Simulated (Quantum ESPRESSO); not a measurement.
# CsBr (Pm-3m): phonons by level of theory, part 3 of 4

Wanted: the same phonon run on CsBr (Pm-3m) at several levels.

Quantum ESPRESSO 7.5; DFT LDA, scalar-relativistic, plane waves, PseudoDojo norm-conserving pseudopotentials.

So far, mean static dielectric tensor (ions relaxed, fixed cell): step 6 (zone-centre analysis) 7.09.

The database entry behind the starting cell differs from later determinations by our own check (0.1 to 0.3 % short, probably kX units), so it need not match the best structure at ambient conditions.

## 10. Linear response at Γ, PBE, PseudoDojo NC

Level of this step: DFT PBE, scalar-relativistic, plane waves, PseudoDojo norm-conserving pseudopotentials (Quantum ESPRESSO).

It starts from a fresh copy of the ground state of step 9.

ph.in reads:

```
phonons
&inputph
   prefix = 'x'
   outdir = './tmp'
   fildyn = 'g.dyn'
   tr2_ph = 1.0d-18
   epsil = .true.
/
0.000000000000 0.000000000000 0.000000000000
```

Launch:

```console
OMP_NUM_THREADS=1 mpirun -n 4 ph.x -nk 4 -in ph.in > ph.out
```

What it wrote:

```text
[banners, grids, parts of the stress and lines that vanish by symmetry left out]
[banner, memory and clock lines left out]
Program PHONON v.7.5

[...]
Exchange-correlation= PBE
                           (   1   4   3   4   0   0   0)
[...]
kinetic-energy cut-off    =      50.0000  Ry
     charge density cut-off    =     200.0000  Ry
     convergence threshold     =      1.0E-18
[...]
Exchange-correlation= PBE
                           (   1   4   3   4   0   0   0)
[...]
q = (   0.0000000   0.0000000   0.0000000 )
     49 Sym.Ops. (with q -> -q+G )
     G cutoff =  348.1903  (  27201 G-vectors)     FFT grid: ( 40, 40, 40)
     number of k points=    20
[...]
Mode symmetry, O_h (m-3m)  point group:
[...]
Dielectric constant
[...]
End of electric fields calculation
          Dielectric constant in cartesian axis
          (       2.939473336       0.000000000       0.000000000 )
[...]
Ey  (        0.00000        1.31700        0.00000 )
      Ez  (        0.00000        0.00000        1.31700 )
           atom    2  Br    Mean Z*:       -1.32046
      Ex  (       -1.32046        0.00000        0.00000 )
      Ey  (        0.00000       -1.32046        0.00000 )
      Ez  (        0.00000        0.00000       -1.32046 )
          Effective charges Sum: Mean:       -0.00346
[...]
Effective charges (d Force / dE) in cartesian axis with asr applied:
           atom    1  Cs    Mean Z*:        1.31873
[...]
atom    2  Br    Mean Z*:       -1.31873
[...]
q = (    0.000000000   0.000000000   0.000000000 )
[...]
freq (    1) =      -0.084571 [THz] =      -2.820987 [cm-1]
     freq (    2) =      -0.084571 [THz] =      -2.820987 [cm-1]
     freq (    3) =      -0.084571 [THz] =      -2.820987 [cm-1]
     freq (    4) =       1.651305 [THz] =      55.081594 [cm-1]
     freq (    5) =       1.651305 [THz] =      55.081594 [cm-1]
     freq (    6) =       1.651305 [THz] =      55.081594 [cm-1]
[...]
Mode symmetry, O_h (m-3m)  point group:
     freq (   1-   3) =         -2.8  [cm-1]   --> T_1u G_15  G_4- I
     freq (   4-   6) =         55.1  [cm-1]   --> T_1u G_15  G_4- I
```

Elapsed: 97 s, on 4 MPI ranks of Intel Xeon at 2.70GHz, shared host; 6.5 min of CPU time.

Read from the output:

* miss of the charge sum rule: 0.003460 e
* largest acoustic frequency at the zone centre before the sum rule: -2.82 cm⁻¹
* highest optical zone-centre mode (no LO-TO term): 55.08 cm⁻¹
* lowest optical zone-centre mode: 55.08 cm⁻¹
* mean high-frequency dielectric constant: 2.939
* largest Born charge in size (third of the trace): 1.321 e

Born charge (rows field, columns displacement), before the sum rule (e), principal values of the symmetric part by kind of site:

```tsv
atom	atoms with these values	low	middle	high	mean
Cs1	1	1.32	1.32	1.32	1.32
Br2	1	-1.32	-1.32	-1.32	-1.32
```

In full for Br2:

```
-1.32  0.00  0.00
 0.00 -1.32  0.00
 0.00  0.00 -1.32
```

The acoustic modes at Γ come out as far as 2.8 cm⁻¹ from zero, where they should vanish, a small numerical error; the Born charges miss their sum rule by 0.0035 e, which is good.

## 11. Modes with the sum rule, PBE, PseudoDojo NC

dynmat.in reads:

```
&input
   fildyn = 'g.dyn'
   asr = 'simple'
   fileig = 'dynmat.eig'
   lperm = .true.
/
```

Launch:

```console
dynmat.x -in dynmat.in > dynmat.out
```

What it wrote:

```text
[banners, grids, parts of the stress and lines that vanish by symmetry left out]
[banner, memory and clock lines left out]
Program DYNMAT v.7.5

     Reading Dynamical Matrix from file g.dyn
     ...Force constants read
     ...epsilon and Z* read
     A direction for q was not specified:TO-LO splitting will be absent

     Polarizability (A^3 units)
     multiply by 0.607352 for Clausius-Mossotti correction
        13.031579    0.000000    0.000000
         0.000000   13.031579    0.000000
[...]
IR activities are in (D/A)^2/amu units

# mode   [cm-1]    [THz]      IR
    1     -0.00   -0.0000    0.0000
    2     -0.00   -0.0000    0.0000
    3     -0.00   -0.0000    0.0000
    4     55.14    1.6530    0.8040
    5     55.14    1.6530    0.8040
    6     55.14    1.6530    0.8040

Electronic dielectric permittivity tensor (relative, adimensional)
[...]
... with zone-center polar mode contributions
[...]
0.000000    9.619618    0.000000
         0.000000    0.000000    9.619618
```

Wall time 0.71 s (1 thread).

This step gave:

* highest optical zone-centre mode (no LO-TO term): 55.14 cm⁻¹
* lowest optical zone-centre mode: 55.14 cm⁻¹
* mean static dielectric constant: 9.620

Unit eigenvectors of the mass-weighted matrix after the sum rule; no LO-TO term. The modes at Γ (shares of kinetic energy by element, %):

```tsv
mode	frequency (cm⁻¹)	symmetry	Cs %	Br %
1	0.0	acoustic	62	38
2	0.0	acoustic	62	38
3	0.0	acoustic	62	38
4	55.1	T1u	38	62
5	55.1	T1u	38	62
6	55.1	T1u	38	62
```

With PBE and PseudoDojo NC the highest optical mode lies at 55 cm⁻¹, -32.5 % from the first level, in a cell 19.2 % larger.

## 12. A frozen mode, PBE, PseudoDojo NC

The atoms are moved along one mode, by 0.015 Å at most in any Cartesian component, and the restoring forces give its frequency without the response code: a check of the response kernel of this functional.

frozen.in reads:

```
&control
   calculation = 'scf'
   prefix = 'x'
   outdir = './tmp'
   pseudo_dir = './pseudo'
   tprnfor = .true.
/
&system
   ibrav = 1
   celldm(1) = 8.29035696
   nat = 2
   ntyp = 2
   ecutwfc = 50.0
   occupations = 'fixed'
   nbnd = 10
/
&electrons
   conv_thr = 1.0d-11
   mixing_beta = 0.7
   electron_maxstep = 100
/
ATOMIC_SPECIES
 Cs    132.9055  Cs.upf
 Br     79.9040  Br.upf
ATOMIC_POSITIONS crystal
 Cs    -0.002055684   0.000000000   0.000000000
 Br     0.503419140   0.500000000   0.500000000
K_POINTS automatic
 6 6 6 0 0 0
```

Launch:

```console
OMP_NUM_THREADS=1 mpirun -n 4 pw.x -nk 4 -in frozen.in > frozen.out
```

What it wrote:

```text
[banners, grids, parts of the stress and lines that vanish by symmetry left out]
[banner, memory and clock lines left out]
Program PWSCF v.7.5

     G-vector sticks info

     bravais-lattice index     =            1
     lattice parameter (alat)  =       8.2904  a.u.
     unit-cell volume          =     569.7964 (a.u.)^3
     number of atoms/cell      =            2
     number of atomic types    =            2
     number of electrons       =        16.00
     number of Kohn-Sham states=           10
     kinetic-energy cutoff     =      50.0000  Ry
     charge density cutoff     =     200.0000  Ry
     scf convergence threshold =      1.0E-11
     mixing beta               =       0.7000
     number of iterations used =            8  plain     mixing
     Exchange-correlation= PBE
                           (   1   4   3   4   0   0   0)

     celldm(1)=   8.290357  celldm(2)=   0.000000  celldm(3)=   0.000000
     celldm(4)=   0.000000  celldm(5)=   0.000000  celldm(6)=   0.000000

     crystal axes: (cart. coord. in units of alat)
               a(1) = (   1.000000   0.000000   0.000000 )
               a(2) = (   0.000000   1.000000   0.000000 )
               a(3) = (   0.000000   0.000000   1.000000 )

     reciprocal axes: (cart. coord. in units 2 pi/alat)
               b(1) = (  1.000000  0.000000  0.000000 )
               b(2) = (  0.000000  1.000000  0.000000 )
               b(3) = (  0.000000  0.000000  1.000000 )

     PseudoPot. # 1 for Cs read from file:
     ./pseudo/Cs.upf
     Pseudo is Norm-conserving + core correction, Zval =  9.0
     Using radial grid of 2414 points,  8 beta functions with:
                l(1) =   0
                l(2) =   0
                l(3) =   1
                l(4) =   1
                l(5) =   2
                l(6) =   2
                l(7) =   3
                l(8) =   3

     PseudoPot. # 2 for Br read from file:
     ./pseudo/Br.upf
     Pseudo is Norm-conserving + core correction, Zval =  7.0
     Using radial grid of 1098 points,  6 beta functions with:
                l(1) =   0
                l(2) =   0
                l(3) =   1
                l(4) =   1
                l(5) =   2
                l(6) =   2

     atomic species   valence    mass     pseudopotential
     Cs                9.00   132.90550     Cs( 1.00)
     Br                7.00    79.90400     Br( 1.00)

      8 Sym. Ops. (no inversion) found

   Cartesian axes

     site n.     atom                  positions (alat units)
         1        Cs     tau(   1) = (  -0.0020557   0.0000000   0.0000000  )
         2        Br     tau(   2) = (   0.5034191   0.5000000   0.5000000  )

     number of k points=    40
                       cart. coord. in units 2pi/alat
        k(    1) = (   0.0000000   0.0000000   0.0000000), wk =   0.0092593
        k(    2) = (   0.0000000   0.0000000   0.1666667), wk =   0.0370370
        k(    3) = (   0.0000000   0.0000000   0.3333333), wk =   0.0370370
        [... further k-points left out ...]

     Dense  grid:    27201 G-vectors     FFT dimensions: (  40,  40,  40)

     Initial potential from superposition of free atoms

     starting charge      15.9618, renormalised to      16.0000
     Starting wfcs are    9 randomized atomic wfcs +    1 random wfcs

     per-process dynamical memory:    26.1 Mb

     Self-consistent Calculation

     iteration #  1     ecut=    50.00 Ry     beta= 0.70
     Davidson diagonalization with overlap
     ethr =  1.00E-02,  avg # of iterations =  4.8

     Threshold (ethr) on eigenvalues was too large:
     Diagonalizing with lowered threshold

     Davidson diagonalization with overlap
     ethr =  3.63E-04,  avg # of iterations =  2.3

     total energy              =     -78.45899016 Ry
     estimated scf accuracy    <       0.05735698 Ry

     iteration #  2     ecut=    50.00 Ry     beta= 0.70
     Davidson diagonalization with overlap
     ethr =  3.58E-04,  avg # of iterations =  2.8

     total energy              =     -78.47697252 Ry
     estimated scf accuracy    <       0.01457505 Ry

     iteration #  3     ecut=    50.00 Ry     beta= 0.70
     Davidson diagonalization with overlap
     ethr =  9.11E-05,  avg # of iterations =  2.3

     total energy              =     -78.47969854 Ry
     estimated scf accuracy    <       0.00026545 Ry

     iteration #  4     ecut=    50.00 Ry     beta= 0.70
     Davidson diagonalization with overlap
     c_bands:  1 eigenvalues not converged
     ethr =  1.66E-06,  avg # of iterations =  8.9

     total energy              =     -78.47981596 Ry
     estimated scf accuracy    <       0.00003831 Ry

     iteration #  5     ecut=    50.00 Ry     beta= 0.70
     Davidson diagonalization with overlap
     ethr =  2.39E-07,  avg # of iterations =  4.0

     total energy              =     -78.47983038 Ry
     estimated scf accuracy    <       0.00000044 Ry

     iteration #  6     ecut=    50.00 Ry     beta= 0.70
     Davidson diagonalization with overlap
     ethr =  2.76E-09,  avg # of iterations =  6.3

     total energy              =     -78.47983134 Ry
     estimated scf accuracy    <       0.00000018 Ry

     iteration #  7     ecut=    50.00 Ry     beta= 0.70
     Davidson diagonalization with overlap
     ethr =  1.10E-09,  avg # of iterations =  2.6

     total energy              =     -78.47983140 Ry
     estimated scf accuracy    <          3.1E-09 Ry

     iteration #  8     ecut=    50.00 Ry     beta= 0.70
     Davidson diagonalization with overlap
     ethr =  1.94E-11,  avg # of iterations =  5.7

     total energy              =     -78.47983141 Ry
     estimated scf accuracy    <          1.9E-10 Ry

     iteration #  9     ecut=    50.00 Ry     beta= 0.70
     Davidson diagonalization with overlap
     ethr =  1.20E-12,  avg # of iterations =  4.2

     total energy              =     -78.47983141 Ry
     estimated scf accuracy    <          1.7E-11 Ry

     iteration # 10     ecut=    50.00 Ry     beta= 0.70
     Davidson diagonalization with overlap
     ethr =  1.08E-13,  avg # of iterations =  4.2

     End of self-consistent calculation

          k = 0.0000 0.0000 0.0000 (  3407 PWs)   bands (ev):

   -17.3095  -9.7180  -3.9268  -3.9268  -3.9267   2.5543   2.5545   2.5545
     6.8342   7.5559

          k = 0.0000 0.0000 0.1667 (  3411 PWs)   bands (ev):

   -17.2998  -9.7185  -4.0174  -3.9069  -3.9068   2.1946   2.5171   2.5171
     7.4375   7.7204

     [... levels at further k-points left out ...]

     highest occupied, lowest unoccupied level (ev):     2.5751    6.8342

!    total energy              =     -78.47983141 Ry
     estimated scf accuracy    <          4.0E-13 Ry

     The total energy is the sum of the following terms:
     one-electron contribution =      -7.05091302 Ry
     hartree contribution      =       9.46350656 Ry
     xc contribution           =     -24.21396130 Ry
     ewald contribution        =     -56.67846365 Ry

     convergence has been achieved in  10 iterations

     Forces acting on atoms (cartesian axes, Ry/au):

     atom    1 type  1   force =     0.00052029    0.00000000    0.00000000
     atom    2 type  2   force =    -0.00052029    0.00000000    0.00000000

     Total force =     0.000736     Total SCF correction =     0.000000

     XML data file, charge density, pseudopotentials, collected wavefunctions
```

Run time: 15 s. Hardware: 4 MPI ranks.

Read from the output:

```yaml
frequency_from_the_forces: 55.1 cm⁻¹
frequency_from_linear_response: 55.1 cm⁻¹
```

The forces give 55.1 cm⁻¹ against 55.1 cm⁻¹ from linear response after the sum rule.

## 13. The LO-TO splitting (0 0 1)

dynmat.in reads:

```
&input
   fildyn = 'g.dyn'
   asr = 'simple'
   fileig = 'dynmat.eig'
   q(1) = 0.0
   q(2) = 0.0
   q(3) = 1.0
/
```

Launch:

```console
dynmat.x -in dynmat.in > dynmat.out
```

What it wrote:

```text
[banner, memory and clock lines left out]
Program DYNMAT v.7.5

     Reading Dynamical Matrix from file g.dyn
     ...Force constants read
     ...epsilon and Z* read

     Polarizability (A^3 units)
     multiply by 0.607352 for Clausius-Mossotti correction
        13.031579    0.000000    0.000000
         0.000000   13.031579    0.000000
         0.000000    0.000000   13.031579

     IR activities are in (D/A)^2/amu units

# mode   [cm-1]    [THz]      IR
    1     -0.00   -0.0000    0.0000
    2     -0.00   -0.0000    0.0000
    3     -0.00   -0.0000    0.0000
    4     55.14    1.6530    0.8040
    5     55.14    1.6530    0.8040
    6     99.75    2.9903    0.8040
```

Run time: 0.78 s. Hardware: 1 thread.

This step gave:

- highest mode moved by the LO-TO term: 99.75 cm⁻¹

Zone-centre frequencies as printed; negative means imaginary. Modes:

```tsv
mode	frequency (cm⁻¹)
1	0
2	0
3	0
4	55.14
5	55.14
6	99.75
```

The field moves one mode, from 55 to 100 cm⁻¹; the others stay.

## 14. Relaxing the cell and atoms, PBEsol, PseudoDojo NC

The potential files change with the level, under the same file names as before.

This step: DFT PBEsol, scalar-relativistic, plane waves, PseudoDojo norm-conserving pseudopotentials (Quantum ESPRESSO 7.5).

relax.in reads:

```
&control
   calculation = 'vc-relax'
   prefix = 'x'
   outdir = './tmp'
   pseudo_dir = './pseudo'
   tprnfor = .true.
   tstress = .true.
   forc_conv_thr = 2.0d-05
   etot_conv_thr = 1.0d-07
   nstep = 40
/
&system
   ibrav = 1
   celldm(1) = 7.81897563
   nat = 2
   ntyp = 2
   ecutwfc = 60
   occupations = 'fixed'
   nbnd = 10
/
&electrons
   conv_thr = 1.0d-11
   mixing_beta = 0.7
   electron_maxstep = 100
/
&ions
/
&cell
   press_conv_thr = 0.2
/
ATOMIC_SPECIES
 Cs    132.9055  Cs.upf
 Br     79.9040  Br.upf
ATOMIC_POSITIONS crystal
 Cs     0.000000000   0.000000000   0.000000000
 Br     0.500000000   0.500000000   0.500000000
K_POINTS automatic
 6 6 6 0 0 0
```

Launch:

```console
OMP_NUM_THREADS=1 mpirun -n 4 pw.x -nk 4 -in relax.in > relax.out
```

What it wrote:

```text
[banners, grids, parts of the stress and lines that vanish by symmetry left out]
[banner, memory and clock lines left out]
Program PWSCF v.7.5

[...]
kinetic-energy cutoff     =      60.0000  Ry
     charge density cutoff     =     240.0000  Ry
     scf convergence threshold =      1.0E-11
[...]
energy convergence thresh.=      1.0E-07
     force convergence thresh. =      2.0E-05
     press convergence thresh. =      2.0E-01
     Exchange-correlation= PBESOL
                           (   1   4  10   8   0   0   0)
[...]
48 Sym. Ops., with inversion, found
[...]
number of k points=    20
[...]
c_bands:  1 eigenvalues not converged
[...]
End of self-consistent calculation
[...]
highest occupied, lowest unoccupied level (ev):     3.9917    8.6284
!    total energy              =     -78.43418293 Ry
[...]
Exchange-correlation= PBESOL
                           (   1   4  10   8   0   0   0)
[...]
48 Sym. Ops., with inversion, found
[...]
number of k points=    20
[...]
c_bands:  1 eigenvalues not converged
     c_bands:  1 eigenvalues not converged
     c_bands:  1 eigenvalues not converged
     c_bands:  1 eigenvalues not converged
     c_bands:  2 eigenvalues not converged
[...]
End of self-consistent calculation
[...]
highest occupied, lowest unoccupied level (ev):     3.2993    7.7527
!    total energy              =     -78.43579261 Ry
[...]
convergence has been achieved in  11 iterations
[...]
atom    1 type  1   force =     0.00000000    0.00000000    0.00000000
     atom    2 type  2   force =     0.00000000    0.00000000    0.00000000
     Total force =     0.000000     Total SCF correction =     0.000000
[...]
total   stress  (Ry/bohr**3)                   (kbar)     P=       -0.00
[...]
XML data file, charge density, pseudopotentials, collected wavefunctions
```

Run time: 56 s. Hardware: 4 MPI ranks.

Step by step:

```tsv
step	energy less that of the first step (eV)	largest force (eV/Å)	pressure (GPa)	volume (Å³)
1	0.0000	0.0000	1.41	70.84
2	-0.0042	0.0000	1.24	71.34
3	-0.0083	0.0000	1.07	71.91
4	-0.0133	0.0000	0.83	72.76
5	-0.0186	0.0000	0.49	74.04
6	-0.0218	0.0000	0.04	76.00
7	-0.0218	0.0000	0.00	76.19
8	-0.0218	0.0000	0.00	76.21
9	-0.0219	0.0000	0.00	76.21
```

```tsv
conventional cell, symmetrised	before	after	change
a (Å)	4.138	4.240	+2.5 %
b (Å)	4.138	4.240	+2.5 %
c (Å)	4.138	4.240	+2.5 %
volume (Å³/atom)	35.42	38.10	+7.6 %
```

Final coordinates:

```
Cs Br
1.0
     4.23965    0.00000    0.00000
     0.00000    4.23965    0.00000
     0.00000    0.00000    4.23965
Cs Br
1 1
Cartesian
  0.0000 0.0000 0.0000
  2.1198 2.1198 2.1198
```

Read from the output:

```
volume per atom   : 38.10 Å³
pressure          : 0 GPa
gap on the k-mesh : 4.453 eV
```

The volume changes by +7.6 % from the cell with which this run began.

## 15. Self-consistent run for the response, PBEsol, PseudoDojo NC

scf.in reads:

```
&control
   calculation = 'scf'
   prefix = 'x'
   outdir = './tmp'
   pseudo_dir = './pseudo'
   tprnfor = .true.
   tstress = .true.
/
&system
   ibrav = 1
   celldm(1) = 8.01178434
   nat = 2
   ntyp = 2
   ecutwfc = 50.0
   occupations = 'fixed'
   nbnd = 10
/
&electrons
   conv_thr = 1.0d-12
   mixing_beta = 0.7
   electron_maxstep = 100
/
ATOMIC_SPECIES
 Cs    132.9055  Cs.upf
 Br     79.9040  Br.upf
ATOMIC_POSITIONS crystal
 Cs     0.000000000   0.000000000   0.000000000
 Br     0.500000000   0.500000000   0.500000000
K_POINTS automatic
 6 6 6 0 0 0
```

Launch:

```console
OMP_NUM_THREADS=1 mpirun -n 4 pw.x -nk 4 -in scf.in > scf.out
```

What it wrote:

```text
[banners, grids, parts of the stress and lines that vanish by symmetry left out]
[banner, memory and clock lines left out]
Program PWSCF v.7.5

[...]
kinetic-energy cutoff     =      50.0000  Ry
     charge density cutoff     =     200.0000  Ry
     scf convergence threshold =      1.0E-12
[...]
Exchange-correlation= PBESOL
                           (   1   4  10   8   0   0   0)
[...]
48 Sym. Ops., with inversion, found
[...]
number of k points=    20
[...]
c_bands:  1 eigenvalues not converged
[...]
End of self-consistent calculation
[...]
highest occupied, lowest unoccupied level (ev):     3.2996    7.7527
!    total energy              =     -78.43576180 Ry
[...]
convergence has been achieved in   9 iterations
[...]
atom    1 type  1   force =     0.00000000    0.00000000    0.00000000
     atom    2 type  2   force =     0.00000000    0.00000000    0.00000000
     Total force =     0.000000     Total SCF correction =     0.000000
[...]
total   stress  (Ry/bohr**3)                   (kbar)     P=       -0.03
[...]
XML data file, charge density, pseudopotentials, collected wavefunctions
```

Elapsed: 7.8 s, on 4 MPI ranks; 30 s of CPU time.

Numbers from this step:

- pressure: -0.003000 GPa

(Part 3 of 4 ends here.)

[Host names and launcher messages were left out of these logs when they were recorded.]

[Logs are printed without paths, hosts, clocks, repeated set-up lines and the standing remarks that a program may print on its own settings, such as how far it seeks lower states.]

[Hosts, paths, dates, database ids (printed as entryN), source tags and the programs' standing remarks are cut or masked in the printed files.]
